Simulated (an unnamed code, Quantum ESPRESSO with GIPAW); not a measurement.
# 1H and 35Cl NMR of BaHCl, calculated

The task is to compute the NMR parameters of BaHCl site by site.

Method: DFT, PBE, plane-wave PAW (pslibrary 1.0.0 recipes), scalar-relativistic, GIPAW; a patched development version of the program, in Quantum ESPRESSO with GIPAW 8.0dev (patched build).

## Step 1: The starting structure

The structure is tetragonal, space group P4/nmm (No. 129). The conventional cell has a = 4.408 Å, b = 4.408 Å, c = 7.202 Å, α = 90.00°, β = 90.00°, γ = 90.00°. Ba has 4 H at 2.69 Å and 6 Cl at 3.13 to 4.07 Å nearest. Nearest to Cl lie 6 Ba at 3.13 to 4.07 Å and 4 H at 3.35 Å. H has 4 Ba at 2.69 Å nearest. Farther neighbours and most contacts between anions are not listed.

The cell is an entry of the Crystallography Open Database; it need not be the form that is stable at ambient conditions.

A relaxation of the hydrogen atoms beforehand (unnamed code) moved none by more than 0.003 Å.

## Step 2: Ground state

First the ground state. The response equations take the occupied wavefunctions as exact, so conv_thr is set much tighter than for an energy. No empty states are asked for: the response is solved without them. The D3 switch adds an energy alone and leaves the states untouched. The mesh has a spacing of 0.36 Å⁻¹ at most. The PAW files were made with ld1.x from the pslibrary 1.0.0 recipes, with GIPAW reconstruction switched on.

File scf.in:

```
&control
  calculation = 'scf'
  prefix = 'x'
  outdir = './tmp/'
  pseudo_dir = './'
/
&system
  ibrav = 0
  nat = 6
  ntyp = 3
  ecutwfc = 55
  ecutrho = 330
  nbnd = 18
  vdw_corr = 'grimme-d3'
  dftd3_version = 4
/
&electrons
  conv_thr = 1.0d-10
  mixing_beta = 0.7
  electron_maxstep = 100
/
ATOMIC_SPECIES
  Ba 137.327 Ba.pbe-spn-kjpaw_psl.1.0.0-gipaw.UPF
  Cl 35.450 Cl.pbe-n-kjpaw_psl.1.0.0-gipaw.UPF
  H 1.008 H.pbe-kjpaw_psl.1.0.0-gipaw.UPF
CELL_PARAMETERS angstrom
  4.40800000 0.00000000 0.00000000
  0.00000000 4.40800000 0.00000000
  0.00000000 0.00000000 7.20200000
ATOMIC_POSITIONS crystal
  Ba 0.50000000 0.00000000 0.78500000
  Ba 0.00000000 0.50000000 0.21500000
  Cl 0.50000000 0.00000000 0.35000000
  Cl 0.00000000 0.50000000 0.65000000
  H 0.50000000 0.50000000 0.00000000
  H 0.00000000 0.00000000 0.00000000
K_POINTS automatic
  4 4 3 0 0 0
```

On the command line:

```bash
mpirun -np 2 pw.x -nk 2 -in scf.in > scf.out
```

What it wrote:

```text
[...]
as large as its charge; the limit is 4.5
     Functions over the limit replaced by smooth ones with the moment of the charge, as mend_augmentation asks: 4
     This moves results (see INPUT_PW). Waves and levels in the save fit builds from 8.0dev_s219 on
     using ibrav=0 with symmetry is DISCOURAGED, use correct ibrav instead

     bravais-lattice index     =            0
     lattice parameter (alat)  =       8.3299  a.u.
     unit-cell volume          =     944.3498 (a.u.)^3
     number of atoms/cell      =            6
     number of atomic types    =            3
     number of electrons       =        36.00
     number of Kohn-Sham states=           18
     kinetic-energy cutoff     =      55.0000  Ry
     charge density cutoff     =     330.0000  Ry
     scf convergence threshold =      1.0E-10
     mixing beta               =       0.7000
     number of iterations used =            8  plain     mixing
     Exchange-correlation= SLA-PW-PBX-PBC
                           (   1   4   3   4   0   0   0)
[...]
Ba               10.00   137.32700     Ba( 1.00)
     Cl                7.00    35.45000     Cl( 1.00)
     H                 1.00     1.00800     H ( 1.00)

     16 Sym. Ops., with inversion, found ( 8 have fractional translation)
[...]
DFT-D3 Dispersion Correction (3-body terms):
       Reference C6 values for interpolation:

         atom   Coordination number   C6
         H          0.912             6.05
         H          0.000            15.18
         Cl         0.000           184.69
         Cl         0.997           180.80
         Ba         0.000         11453.98
         Ba         0.980          8343.57
         Ba         1.847          1433.10

       Values used:

         atom   Coordination number  R0_AB[au]  C6      C8
         Ba        13.986            4.896   1433.10 443516.35
         Ba        13.986            4.896   1433.10 443516.35
         Cl         4.706            2.933    180.80   7543.49
         Cl         4.706            2.933    180.80   7543.49
         H          2.476            2.062      6.05     73.18
         H          2.476            2.062      6.05     73.18

         Molecular C6 ( Ry / a.u.^6 ) =     11355.01

     number of k points=    12
[...]
Dense  grid:    95483 G-vectors     FFT dimensions: (  50,  50,  80)

     Smooth grid:    52129 G-vectors     FFT dimensions: (  40,  40,  72)

     Initial potential from superposition of free atoms

     starting charge      35.9660, renormalised to      36.0000
     Starting wfcs are   20 randomized atomic wfcs

     Self-consistent Calculation

     iteration #  1     ecut=    55.00 Ry     beta= 0.70
     Davidson diagonalization with overlap
     ethr =  1.00E-02,  avg # of iterations =  2.0

     Threshold (ethr) on eigenvalues was too large:
     Diagonalizing with lowered threshold

     Davidson diagonalization with overlap
     ethr =  9.04E-04,  avg # of iterations =  1.8

     total energy              =   -1034.02897377 Ry
     estimated scf accuracy    <       0.30689218 Ry

     iteration #  2     ecut=    55.00 Ry     beta= 0.70
     Davidson diagonalization with overlap
     ethr =  8.52E-04,  avg # of iterations =  3.2

     total energy              =   -1034.10300738 Ry
     estimated scf accuracy    <       0.05894560 Ry

     iteration #  3     ecut=    55.00 Ry     beta= 0.70
[...]
total energy              =   -1034.11788868 Ry
     estimated scf accuracy    <       0.00391363 Ry

[...]
total energy              =   -1034.11900905 Ry
[...]
iteration # 11     ecut=    55.00 Ry     beta= 0.70
     Davidson diagonalization with overlap
     ethr =  2.70E-12,  avg # of iterations =  3.0

     total energy              =   -1034.11900905 Ry
     estimated scf accuracy    <          1.3E-10 Ry

     iteration # 12     ecut=    55.00 Ry     beta= 0.70
     Davidson diagonalization with overlap
     ethr =  3.63E-13,  avg # of iterations =  3.4

     End of self-consistent calculation
     [one-electron energies left out]

!    total energy              =   -1034.11900905 Ry
     total all-electron energy =    -34391.642118 Ry
     estimated scf accuracy    <          1.3E-11 Ry

     The total energy is the sum of the following terms:
     one-electron contribution =     -12.05812007 Ry
     hartree contribution      =      22.98525850 Ry
     xc contribution           =     -63.78185848 Ry
     ewald contribution        =    -140.40781721 Ry
     DFT-D3 Dispersion         =      -0.07911248 Ry
     one-center paw contrib.   =    -840.77735932 Ry

     convergence has been achieved in  12 iterations
[...]
JOB DONE.
```

It took 78 s on 2 MPI ranks of Arm Neoverse N1, shared host; peak memory 0.56 GiB; 2.5 min of CPU time.

It converged in 12 cycles to an estimated accuracy of 1e-11 Ry, on 12 irreducible k-points.

## Step 3: Shieldings

A uniform field breaks periodicity, so gipaw.x applies it as a wave of small q and takes the limit. It solves for the first-order states, builds the induced current and gets the field at each nucleus by Biot–Savart; the PAW spheres add what the smooth waves miss near the nuclei. pawproj makes the reconstruction use the PAW data sets' own projectors.

File nmr.in:

```
&inputgipaw
  job = 'nmr'
  prefix = 'x'
  tmp_dir = './tmp/'
  restart_mode = 'from_scratch'
  verbosity = 'low'
  q_gipaw = 0.01
  spline_ps = .true.
  conv_threshold = 1.0d-14
  use_nmr_macroscopic_shape = .true.
  pawproj(1) = .true.
  pawproj(2) = .true.
  pawproj(3) = .true.
/
```

On the command line:

```bash
mpirun -np 2 gipaw.x -nk 2 -in nmr.in > nmr.out
```

What it wrote:

```text
[banner, memory and clock lines left out]
[a note of our patched build left out]

     Parallelizing q-star over 1 images

     IMPORTANT: XC functional enforced from input :
     Exchange-correlation= PBE
                           (   1   4   3   4   0   0   0)
     Any further DFT definition will be discarded
     Please, verify this is what you really want

     In Ba.pbe-spn-kjpaw_psl.1.0.0-gipaw.UPF the largest augmentation function (projectors 4 and 5, L = 2) is 15.9 times
     as large as its charge; the limit is 4.5
     Functions over the limit replaced by smooth ones with the moment of the charge, as in the saved run: 4
[...]
projs nearly linearly dependent: l=0  n1,n2= 1, 2  s=  0.99046270
[...]
projs nearly linearly dependent: l=0  n1,n2= 1, 2  s=  0.99968852
[...]
alpha_pv=     51.4610 eV

     spline_ps is .false., expect some extrapolation errors

     q-space interpolation up to    66.00 Rydberg

     GIPAW job: nmr
     NMR macroscopic correction: yes
             0.6667          0.0000          0.0000
             0.0000          0.6667          0.0000
             0.0000          0.0000          0.6667
[...]
Computing the magnetic susceptibility     isolve=0    ethr=  0.1000E-13
     Starting from scratch
     k-point #    1 of     6      pool #  1    cpu time:       5.8
[...]
End of magnetic susceptibility calculation

     f-sum rule (1st term):
           -42.8921          0.0000          0.0000
             0.0000        -42.8921          0.0000
             0.0000          0.0000        -42.8830

     f-sum rule (2nd term):
             0.3071          0.0000          0.0000
             0.0000          0.3071          0.0000
             0.0000          0.0000          0.3048

     f-sum rule (should be   -42.5781):
           -42.5850          0.0000          0.0000
             0.0000        -42.5850          0.0000
             0.0000          0.0000        -42.5782

[... susceptibilities left out ...]
     Contributions to the NMR chemical shifts: -------------------------------

     Macroscopic shape contribution in ppm:                    8.53
             8.4125         -0.0000         -0.0000
            -0.0000          8.4125         -0.0000
            -0.0000         -0.0000          8.7556

     Core contribution in ppm:

     Atom  1  Ba  pos: (  0.500000  0.000000  1.282570)  core sigma:        6129.78
     Atom  2  Ba  pos: (  0.000000  0.500000  0.351277)  core sigma:        6129.78
     Atom  3  Cl  pos: (  0.500000  0.000000  0.571847)  core sigma:        1050.85
     Atom  4  Cl  pos: (  0.000000  0.500000  1.062001)  core sigma:        1050.85
     Atom  5  H   pos: (  0.500000  0.500000  0.000000)  core sigma:           0.00
     Atom  6  H   pos: (  0.000000  0.000000  0.000000)  core sigma:           0.00

     Bare contribution in ppm:

     Atom  1  Ba  pos: (  0.500000  0.000000  1.282570)  bare sigma:          91.65
[...]
Atom  2  Ba  pos: (  0.000000  0.500000  0.351277)  bare sigma:          91.65
[...]
Atom  3  Cl  pos: (  0.500000  0.000000  0.571847)  bare sigma:          67.71
[...]
Atom  4  Cl  pos: (  0.000000  0.500000  1.062001)  bare sigma:          67.71
[...]
Atom  5  H   pos: (  0.500000  0.500000  0.000000)  bare sigma:          16.22
[...]
Atom  6  H   pos: (  0.000000  0.000000  0.000000)  bare sigma:          16.22
[...]
Diamagnetic contribution in ppm:

     Atom  1  Ba  pos: (  0.500000  0.000000  1.282570)  dia sigma:         -38.66
[...]
Atom  2  Ba  pos: (  0.000000  0.500000  0.351277)  dia sigma:         -38.66
[...]
Atom  3  Cl  pos: (  0.500000  0.000000  0.571847)  dia sigma:          -8.19
[...]
Atom  4  Cl  pos: (  0.000000  0.500000  1.062001)  dia sigma:          -8.19
[...]
Atom  5  H   pos: (  0.500000  0.500000  0.000000)  dia sigma:           0.96
[...]
Atom  6  H   pos: (  0.000000  0.000000  0.000000)  dia sigma:           0.96
[...]
Paramagnetic contribution in ppm:

     Atom  1  Ba  pos: (  0.500000  0.000000  1.282570)  para sigma:       -3870.69
[...]
Atom  2  Ba  pos: (  0.000000  0.500000  0.351277)  para sigma:       -3870.69
[...]
Atom  3  Cl  pos: (  0.500000  0.000000  0.571847)  para sigma:        -500.01
[...]
Atom  4  Cl  pos: (  0.000000  0.500000  1.062001)  para sigma:        -500.01
[...]
Atom  5  H   pos: (  0.500000  0.500000  0.000000)  para sigma:           0.00
[...]
Atom  6  H   pos: (  0.000000  0.000000  0.000000)  para sigma:           0.00
[...]
Paramagnetic US occ-occ contribution in ppm:

     Atom  1  Ba  pos: (  0.500000  0.000000  1.282570)  para_oo sigma:          -1.37
[...]
Atom  2  Ba  pos: (  0.000000  0.500000  0.351277)  para_oo sigma:          -1.37
[...]
Atom  3  Cl  pos: (  0.500000  0.000000  0.571847)  para_oo sigma:           1.11
[...]
Atom  4  Cl  pos: (  0.000000  0.500000  1.062001)  para_oo sigma:           1.11
[...]
Atom  5  H   pos: (  0.500000  0.500000  0.000000)  para_oo sigma:           0.00
[...]
Atom  6  H   pos: (  0.000000  0.000000  0.000000)  para_oo sigma:           0.00
[...]
Paramagnetic US L_R Q_R contribution in ppm:

     Atom  1  Ba  pos: (  0.500000  0.000000  1.282570)  para_lq sigma:        2471.73
[...]
Atom  2  Ba  pos: (  0.000000  0.500000  0.351277)  para_lq sigma:        2471.73
[...]
Atom  3  Cl  pos: (  0.500000  0.000000  0.571847)  para_lq sigma:         162.56
[...]
Atom  4  Cl  pos: (  0.000000  0.500000  1.062001)  para_lq sigma:         162.56
[...]
Atom  5  H   pos: (  0.500000  0.500000  0.000000)  para_lq sigma:           0.00
[...]
Atom  6  H   pos: (  0.000000  0.000000  0.000000)  para_lq sigma:           0.00
[...]
Total NMR chemical shifts in ppm: ---------------------------------------
     (adopting the Simpson convention for anisotropy and asymmetry)-----------

     Atom  1  Ba  pos: (  0.500000  0.000000  1.282570)  Total sigma:        4790.96
          4784.9157          0.0000         -0.0000
             0.0000       4784.9157         -0.0000
            -0.0000          0.0000       4803.0414

     Ba      1    anisotropy:     18.13    eta:    0.0000
[...]
Atom  2  Ba  pos: (  0.000000  0.500000  0.351277)  Total sigma:        4790.96
[... its tensor is left out ...]
     Atom  3  Cl  pos: (  0.500000  0.000000  0.571847)  Total sigma:         782.56
           814.7331         -0.0000         -0.0000
            -0.0000        814.7331          0.0000
            -0.0000          0.0000        718.2124

     Cl      3    anisotropy:    -96.52    eta:    0.0000
[...]
Atom  4  Cl  pos: (  0.000000  0.500000  1.062001)  Total sigma:         782.56
[... its tensor is left out ...]
     Atom  5  H   pos: (  0.500000  0.500000  0.000000)  Total sigma:          25.71
            24.2068          0.0000         -0.0000
            -0.0000         24.2068          0.0000
             0.0000          0.0000         28.7096

     H       5    anisotropy:      4.50    eta:    0.0000
[...]
Atom  6  H   pos: (  0.000000  0.000000  0.000000)  Total sigma:          25.71
[... its tensor is left out ...]
```

Wall time 10 min (2 MPI ranks); peak memory 0.48 GiB.

The f-sum rule is met to 0.0069 of 42.6 (0.02 %). Converged shieldings require that this miss be small, but a small miss does not prove them. This build smooths some augmentation functions of the files as it reads them, which, it says, moves results; by how much was not measured here.

From the symmetric part of each tensor, with principal values σ11 ≤ σ22 ≤ σ33: σ_iso is their mean, the span is σ33 − σ11 and the skew 3(σ_iso − σ22)/span. (gipaw.x prints an anisotropy in another convention.)

| site | atom no. | atoms in cell | σ_iso (ppm) | span (ppm) | skew |
| --- | --- | --- | --- | --- | --- |
| Ba | 1 | 2 | 4782 | 18 | 1.00 |
| Cl | 3 | 2 | 774.0 | 96.9 | -1.00 |
| H | 5 | 2 | 17.18 | 4.16 | 1.00 |

The printed totals hold a macroscopic shape term of 8.5 ppm, which is taken off the shieldings here and below (some reference lines add a sphere's term back, as they say). It is the term of a spherical sample, from the valence susceptibility, a rough estimate, since the susceptibility converges slowly and lacks part of the PAW terms. Differences within the crystal don't depend on it, but shieldings of different compounds can't be compared to better than a few ppm without it.

An axis of order three or more runs through Ba, Cl and H, so two principal values coincide and the skew is ±1. In this run the largest span is that of Cl (site symmetry 4mm), with principal values 709.5, 806.3 and 806.3 ppm.

How the isotropic values are made up (ppm). The core part is that of the free atom's core; bare is the current of the smooth valence states; the last two are what the PAW spheres add to the diamagnetic and the paramagnetic current:

| site | core | bare | reconstruction, dia | reconstruction, para |
| --- | --- | --- | --- | --- |
| Ba | 6129.8 | 91.6 | -38.7 | -1400.3 |
| Cl | 1050.8 | 67.7 | -8.2 | -336.3 |
| H | 0.0 | 16.2 | 1.0 | 0.0 |

[end of part 1 of 2]

[Banner, clock, file and message-heading lines were taken out of the pw.x and gipaw.x logs.]

[Logs are printed without paths, hosts, clocks, repeated set-up lines and the standing remarks that a program may print on its own settings, such as how far it seeks lower states.]

[Hosts, paths, dates, database ids (printed as entryN), source tags and the programs' standing remarks are cut or masked in the printed files.]

[Where no reference line passes its bar on scatter, no shift is given, so a measured shift of this compound may stand uncompared.]
